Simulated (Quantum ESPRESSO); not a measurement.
# SnS2 (P6_3mc): phonons by level of theory, part 3 of 5

Aim: how far do the phonons of SnS2 (P6_3mc) hang on the functional and the potentials?

Quantum ESPRESSO 7.5; DFT LDA, scalar-relativistic, plane waves, PseudoDojo norm-conserving pseudopotentials.

So far, highest mode moved by the LO-TO term (cm⁻¹): step 7 (the LO-TO splitting (1 0 0)) 296.

## Step 8: Modes along a direction of q (0 0 1)

dynmat.in

```
&input
   fildyn = 'g.dyn'
   asr = 'crystal'
   fileig = 'dynmat.eig'
   q(1) = 0.0
   q(2) = 0.0
   q(3) = 1.0
/
```

Launch:

```sh
> dynmat.x -in dynmat.in > dynmat.out
```

The program printed:

```text
[banners, grids, parts of the stress and lines that vanish by symmetry left out]
[banner, memory and clock lines left out]
Program DYNMAT v.7.5

     Reading Dynamical Matrix from file g.dyn
     ...Force constants read
     ...epsilon and Z* read
     Acoustic Sum Rule: || Z*(ASR) - Z*(orig)|| =    2.711325E-01
     Acoustic Sum Rule: ||dyn(ASR) - dyn(orig)||=    2.646287E-05

     Polarizability (A^3 units)
     multiply by 0.260989 for Clausius-Mossotti correction
        94.001598    0.000000    0.000000
         0.000000   94.001598    0.000000
         0.000000    0.000000   76.715003

     IR activities are in (D/A)^2/amu units

# mode   [cm-1]    [THz]      IR
    1     -0.00   -0.0000    0.0000
    2     -0.00   -0.0000    0.0000
[...]
17    349.20   10.4687    4.4035
   18    349.80   10.4866    0.0000

[end of the log left out, with the tail of the file of modes that dynmat.x writes under the same name]
```

Elapsed: 0.46 s, on 1 thread of Arm Neoverse V2, shared host.

Numbers from this step:

```yaml
highest_mode_moved_by_the_lo_to_term: 349.2 cm⁻¹
```

Zone-centre frequencies as printed; negative means imaginary. Modes:

```tsv
mode	frequency (cm⁻¹)
1	0
2	0
3	0
4	30.8
5	30.8
6	46.91
7	193.1
8	193.1
9	202.4
10	202.4
11	207.2
12	207.2
13	216.5
14	216.5
15	304.6
16	305.2
17	349.2
18	349.8
```

The field moves 2 modes; the highest of them now lies at 349 cm⁻¹, where the highest that moved away lay at 337.

## Step 9: The LO-TO splitting (1 1 1)

dynmat.in

```
&input
   fildyn = 'g.dyn'
   asr = 'crystal'
   fileig = 'dynmat.eig'
   q(1) = 1.0
   q(2) = 1.0
   q(3) = 1.0
/
```

Launch:

```sh
> dynmat.x -in dynmat.in > dynmat.out
```

The program printed:

```text
[banners, grids, parts of the stress and lines that vanish by symmetry left out]
[banner, memory and clock lines left out]
Program DYNMAT v.7.5

     Reading Dynamical Matrix from file g.dyn
     ...Force constants read
     ...epsilon and Z* read
     Acoustic Sum Rule: || Z*(ASR) - Z*(orig)|| =    2.711325E-01
     Acoustic Sum Rule: ||dyn(ASR) - dyn(orig)||=    2.646287E-05

     Polarizability (A^3 units)
     multiply by 0.260989 for Clausius-Mossotti correction
        94.001598    0.000000    0.000000
         0.000000   94.001598    0.000000
         0.000000    0.000000   76.715003

     IR activities are in (D/A)^2/amu units

# mode   [cm-1]    [THz]      IR
    1     -0.00   -0.0000    0.0000
    2      0.00    0.0000    0.0000
[...]
17    343.13   10.2868    5.3496
   18    349.80   10.4866    0.0000

[end of the log left out, with the tail of the file of modes that dynmat.x writes under the same name]
```

Wall time 0.46 s (1 thread).

Read from the output:

- highest mode moved by the LO-TO term: 343.1 cm⁻¹

Zone-centre frequencies as printed; negative means imaginary. Modes:

```tsv
mode	frequency (cm⁻¹)
1	0
2	0
3	0
4	30.8
5	30.8
6	46.91
7	193.1
8	193.1
9	202.4
10	203.4
11	207.2
12	216.5
13	216.5
14	269.2
15	304.6
16	305.2
17	343.1
18	349.8
```

The field moves 4 modes; the highest of them now lies at 343 cm⁻¹, where the highest that moved away lay at 337.

## Step 10: Relaxation, PBE, PseudoDojo NC

Each level has its own equilibrium cell, and frequencies belong to that cell.

The potential files change with the level, under the same file names as before.

This step: DFT PBE, scalar-relativistic, plane waves, PseudoDojo norm-conserving pseudopotentials (Quantum ESPRESSO 7.5).

relax.in

```
&control
   calculation = 'vc-relax'
   prefix = 'x'
   outdir = './tmp'
   pseudo_dir = './pseudo'
   tprnfor = .true.
   tstress = .true.
   forc_conv_thr = 2.0d-05
   etot_conv_thr = 1.0d-07
   nstep = 40
/
&system
   ibrav = 4
   celldm(1) = 6.87035074
   celldm(3) = 3.13654306
   nat = 6
   ntyp = 2
   ecutwfc = 86
   occupations = 'fixed'
   nbnd = 28
/
&electrons
   conv_thr = 1.0d-11
   mixing_beta = 0.7
   electron_maxstep = 100
/
&ions
/
&cell
   press_conv_thr = 0.2
/
ATOMIC_SPECIES
 Sn    118.7100  Sn.upf
 S      32.0600  S.upf
ATOMIC_POSITIONS crystal
 Sn     0.333333333   0.666666667   0.625112586
 Sn     0.666666667   0.333333333   0.125112586
 S      0.666666667   0.333333333   0.753600381
 S      0.333333333   0.666666667   0.253600381
 S      0.000000000   0.000000000  -0.003710967
 S      0.000000000   0.000000000   0.496289033
K_POINTS automatic
 6 6 2 0 0 0
```

Launch:

```sh
> OMP_NUM_THREADS=1 mpirun -n 4 pw.x -nk 4 -in relax.in > relax.out
```

The program printed:

```text
[banners, grids, parts of the stress and lines that vanish by symmetry left out]
[banner, memory and clock lines left out]
Program PWSCF v.7.5

[...]
kinetic-energy cutoff     =      86.0000  Ry
     charge density cutoff     =     344.0000  Ry
     scf convergence threshold =      1.0E-11
[...]
energy convergence thresh.=      1.0E-07
     force convergence thresh. =      2.0E-05
     press convergence thresh. =      2.0E-01
     Exchange-correlation= PBE
                           (   1   4   3   4   0   0   0)
[...]
12 Sym. Ops. (no inversion) found ( 6 have fractional translation)
[...]
number of k points=    14
[...]
End of self-consistent calculation
[...]
highest occupied, lowest unoccupied level (ev):     7.3864    8.3925
!    total energy              =    -403.40317486 Ry
[...]
convergence has been achieved in  13 iterations
[...]
12 Sym. Ops. (no inversion) found ( 6 have fractional translation)
[...]
number of k points=    14
[...]
End of self-consistent calculation
[...]
highest occupied, lowest unoccupied level (ev):     4.5688    6.0213
!    total energy              =    -403.42212524 Ry
[...]
convergence has been achieved in  17 iterations
[...]
atom    1 type  1   force =     0.00000000   -0.00000000    0.00000168
     atom    2 type  1   force =     0.00000000    0.00000000    0.00000168
     atom    3 type  2   force =    -0.00000000    0.00000000   -0.00000761
     atom    4 type  2   force =    -0.00000000   -0.00000000   -0.00000761
     atom    5 type  2   force =     0.00000000   -0.00000000    0.00000593
     atom    6 type  2   force =     0.00000000    0.00000000    0.00000593
     Total force =     0.000014     Total SCF correction =     0.000001
[...]
total   stress  (Ry/bohr**3)                   (kbar)     P=        0.54
[...]
XML data file, charge density, pseudopotentials, collected wavefunctions
```

Elapsed: 7.4 min, on 4 MPI ranks; 30 min of CPU time.

The steps of the relaxation:

```tsv
step	energy less that of the first step (eV)	largest force (eV/Å)	pressure (GPa)	volume (Å³)
1	0.0000	0.2321	5.35	130.53
2	-0.0903	0.0761	2.64	134.13
3	-0.1287	0.2831	0.49	137.94
4	-0.1400	0.2984	-0.08	139.56
5	-0.1526	0.2659	-0.39	141.09
6	-0.1682	0.1844	-0.52	142.94
7	-0.1836	0.0559	-0.43	145.08
8	-0.1953	0.0759	-0.12	147.05
9	-0.2068	0.1584	0.20	148.63
10	-0.2235	0.2032	0.54	150.58
11	-0.2431	0.1692	0.75	153.34
12	-0.2521	0.0627	0.51	155.85
13	-0.2541	0.0070	0.20	157.38
14	-0.2546	0.0077	0.02	158.39
15	-0.2546	0.0029	-0.01	158.65
16	-0.2546	0.0004	0.00	158.66
17	-0.2546	0.0002	0.00	158.66
18	-0.2578	0.0002	0.05	158.66
```

```tsv
cell as run	before	after	change
a (Å)	3.636	3.710	+2.0 %
b (Å)	3.636	3.710	+2.0 %
c (Å)	11.403	13.314	+16.8 %
volume (Å³/atom)	21.76	26.44	+21.6 %
```

The atoms that moved most (Å, as changes of fractional coordinates times the final cell):

```tsv
atom	dx	dy	dz	length
S6	0.000	0.000	0.236	0.236
S5	0.000	0.000	0.236	0.236
S3	0.000	0.000	-0.235	0.235
S4	0.000	0.000	-0.235	0.235
```

The relaxed structure:

```
Sn S
1.0
     3.70952    0.00000    0.00000
    -1.85476    3.21254    0.00000
     0.00000    0.00000   13.31410
Sn S
2 4
Cartesian
  0.0000 2.1417 8.3213
  1.8548 1.0708 1.6643
  1.8548 1.0708 9.7990
  0.0000 2.1417 3.1419
  0.0000 0.0000 0.1866
  0.0000 0.0000 6.8437
```

This step gave:

```
volume per atom   : 26.44 Å³
pressure          : 0.05367 GPa
gap on the k-mesh : 1.452 eV
```

The volume changes by +21.6 % from the cell with which this run began.

## Step 11: Ground state, PBE, PseudoDojo NC

scf.in

```
&control
   calculation = 'scf'
   prefix = 'x'
   outdir = './tmp'
   pseudo_dir = './pseudo'
   tprnfor = .true.
   tstress = .true.
/
&system
   ibrav = 4
   celldm(1) = 7.00997241
   celldm(3) = 3.58917175
   nat = 6
   ntyp = 2
   ecutwfc = 72.0
   occupations = 'fixed'
   nbnd = 28
/
&electrons
   conv_thr = 1.0d-12
   mixing_beta = 0.7
   electron_maxstep = 100
/
ATOMIC_SPECIES
 Sn    118.7100  Sn.upf
 S      32.0600  S.upf
ATOMIC_POSITIONS crystal
 Sn     0.333333333   0.666666667   0.625001073
 Sn     0.666666667   0.333333333   0.125001073
 S      0.666666667   0.333333333   0.735983432
 S      0.333333333   0.666666667   0.235983432
 S      0.000000000   0.000000000   0.014017495
 S      0.000000000   0.000000000   0.514017495
K_POINTS automatic
 6 6 2 0 0 0
```

Launch:

```sh
> OMP_NUM_THREADS=1 mpirun -n 4 pw.x -nk 4 -in scf.in > scf.out
```

The program printed:

```text
[banners, grids, parts of the stress and lines that vanish by symmetry left out]
[banner, memory and clock lines left out]
Program PWSCF v.7.5

[...]
kinetic-energy cutoff     =      72.0000  Ry
     charge density cutoff     =     288.0000  Ry
     scf convergence threshold =      1.0E-12
[...]
Exchange-correlation= PBE
                           (   1   4   3   4   0   0   0)
[...]
12 Sym. Ops. (no inversion) found ( 6 have fractional translation)
[...]
number of k points=    14
[...]
End of self-consistent calculation
[...]
highest occupied, lowest unoccupied level (ev):     4.5688    6.0213
!    total energy              =    -403.42205572 Ry
[...]
convergence has been achieved in  14 iterations
[...]
atom    1 type  1   force =    -0.00000000   -0.00000000    0.00000175
     atom    2 type  1   force =     0.00000000    0.00000000    0.00000175
     atom    3 type  2   force =     0.00000000    0.00000000   -0.00000812
     atom    4 type  2   force =    -0.00000000   -0.00000000   -0.00000812
     atom    5 type  2   force =    -0.00000000    0.00000000    0.00000637
     atom    6 type  2   force =     0.00000000    0.00000000    0.00000637
     Total force =     0.000015     Total SCF correction =     0.000003
[...]
total   stress  (Ry/bohr**3)                   (kbar)     P=        0.49
[...]
XML data file, charge density, pseudopotentials, collected wavefunctions
```

Run time: 30 s. Hardware: 4 MPI ranks.

Numbers from this step:

```
pressure : 0.04967 GPa
```

## Step 12: Linear response at Γ, PBE, PseudoDojo NC

It starts from a fresh copy of the ground state of step 11.

ph.in

```
phonons
&inputph
   prefix = 'x'
   outdir = './tmp'
   fildyn = 'g.dyn'
   tr2_ph = 1.0d-18
   epsil = .true.
/
0.000000000000 0.000000000000 0.000000000000
```

Launch:

```sh
> OMP_NUM_THREADS=1 mpirun -n 4 ph.x -nk 4 -in ph.in > ph.out
```

The program printed:

```text
[banners, grids, parts of the stress and lines that vanish by symmetry left out]
[banner, memory and clock lines left out]
Program PHONON v.7.5

[...]
Exchange-correlation= PBE
                           (   1   4   3   4   0   0   0)
[...]
kinetic-energy cut-off    =      72.0000  Ry
     charge density cut-off    =     288.0000  Ry
     convergence threshold     =      1.0E-18
[...]
Exchange-correlation= PBE
                           (   1   4   3   4   0   0   0)
[...]
q = (   0.0000000   0.0000000   0.0000000 )
     13 Sym.Ops. (with q -> -q+G )
     G cutoff =  358.4804  (  88353 G-vectors)     FFT grid: ( 40, 40,144)
     number of k points=    14
[...]
Mode symmetry, C_6v (6mm)  point group:
[...]
Dielectric constant
[...]
End of electric fields calculation
          Dielectric constant in cartesian axis
          (       7.933266043      -0.000000000       0.000000000 )
[...]
freq (   12) =       5.803107 [THz] =     193.570819 [cm-1]
     freq (   13) =       5.831140 [THz] =     194.505886 [cm-1]
     freq (   14) =       5.831140 [THz] =     194.505886 [cm-1]
     freq (   15) =       8.811580 [THz] =     293.922686 [cm-1]
     freq (   16) =       8.828496 [THz] =     294.486918 [cm-1]
     freq (   17) =       9.964694 [THz] =     332.386414 [cm-1]
     freq (   18) =      10.256153 [THz] =     342.108435 [cm-1]
[...]
Mode symmetry, C_6v (6mm)  point group:
     freq (   1-   1) =         -2.0  [cm-1]   --> A_1             I+R
     freq (   2-   3) =          1.3  [cm-1]   --> E_1             I+R
     freq (   4-   5) =          9.0  [cm-1]   --> E_2             R
     freq (   6-   6) =         17.5  [cm-1]   --> B_1
     freq (   7-   8) =        186.7  [cm-1]   --> E_2             R
     freq (   9-  10) =        187.7  [cm-1]   --> E_1             I+R
     freq (  11-  12) =        193.6  [cm-1]   --> E_1             I+R
     freq (  13-  14) =        194.5  [cm-1]   --> E_2             R
     freq (  15-  15) =        293.9  [cm-1]   --> B_1
     freq (  16-  16) =        294.5  [cm-1]   --> A_1             I+R
     freq (  17-  17) =        332.4  [cm-1]   --> A_1             I+R
     freq (  18-  18) =        342.1  [cm-1]   --> B_1
```

The job ended after 28 min (4 MPI ranks).

This step gave:

```yaml
miss_of_the_charge_sum_rule: 0.3525 e
largest_acoustic_frequency_at_the_zone_centre_before_the_sum_rule: -1.99 cm⁻¹
highest_optical_zone_centre_mode_no_lo_to_term: 342.1 cm⁻¹
lowest_optical_zone_centre_mode: 8.98 cm⁻¹
mean_high_frequency_dielectric_constant: 6.544
largest_born_charge_in_size_third_of_the_trace: 3.703 e
```

Born charge (rows field, columns displacement), before the sum rule (e), principal values of the symmetric part by kind of site:

```tsv
atom	atoms with these values	low	middle	high	mean
Sn1	2	1.25	4.93	4.93	3.70
S3	4	-2.56	-2.56	-0.62	-1.91
```

In full for Sn1:

```
4.93 0.00 0.00
0.00 4.93 0.00
0.00 0.00 1.25
```

The acoustic modes at Γ come out as far as 2.0 cm⁻¹ from zero, where they should vanish, a small numerical error; the Born charges miss their sum rule by 0.35 e, too much: mesh or cutoff is short for the field response.

## Step 13: Modes with the sum rule, PBE, PseudoDojo NC

dynmat.in

```
&input
   fildyn = 'g.dyn'
   asr = 'crystal'
   fileig = 'dynmat.eig'
   lperm = .true.
/
```

Launch:

```sh
> dynmat.x -in dynmat.in > dynmat.out
```

The program printed:

```text
[banners, grids, parts of the stress and lines that vanish by symmetry left out]
[banner, memory and clock lines left out]
Program DYNMAT v.7.5

     Reading Dynamical Matrix from file g.dyn
     ...Force constants read
     ...epsilon and Z* read
     Acoustic Sum Rule: || Z*(ASR) - Z*(orig)|| =    2.035248E-01
     Acoustic Sum Rule: ||dyn(ASR) - dyn(orig)||=    4.900379E-05
     A direction for q was not specified:TO-LO splitting will be absent

     Polarizability (A^3 units)
     multiply by 0.351107 for Clausius-Mossotti correction
        87.539730   -0.000000    0.000000
        -0.000000   87.539730    0.000000
[...]
IR activities are in (D/A)^2/amu units

# mode   [cm-1]    [THz]      IR
    1     -0.00   -0.0000    0.0000
    2     -0.00   -0.0000    0.0000
[...]
17    332.38    9.9644    1.7266
   18    342.11   10.2562    0.0000

Electronic dielectric permittivity tensor (relative, adimensional)
[...]
... with zone-center polar mode contributions
[...]
0.000000   17.836124    0.000000
        -0.000000    0.000000    3.976782

  6) =       0.524399 [THz] =      17.492070 [cm-1]
[end of the log left out, with the tail of the file of modes that dynmat.x writes under the same name]
```

The job ended after 0.46 s (1 thread).

Unit eigenvectors of the mass-weighted matrix after the sum rule; no LO-TO term. Modes at Γ, with each element's share of the kinetic energy:

```tsv
mode	frequency (cm⁻¹)	Sn %	S %
1	0.0	65	35
2	0.0	65	35
3	0.0	65	35
4	9.0	65	35
5	9.0	65	35
6	17.5	65	35
7	186.7	0	100
8	186.7	0	100
9	187.7	0	100
10	187.7	0	100
11	193.6	35	65
12	193.6	35	65
13	194.5	35	65
14	194.5	35	65
15	293.9	0	100
16	294.5	0	100
17	332.4	35	65
18	342.1	35	65
```

With PBE and PseudoDojo NC the highest optical mode lies at 342 cm⁻¹, -2.2 % from the first level, in a cell 21.6 % larger.

[end of part 3 of 5]

[Host names and launcher messages were left out of these logs when they were recorded.]

[Logs are printed without paths, hosts, clocks, repeated set-up lines and the standing remarks that a program may print on its own settings, such as how far it seeks lower states.]

[Hosts, paths, dates, database ids (printed as entryN), source tags and the programs' standing remarks are cut or masked in the printed files.]
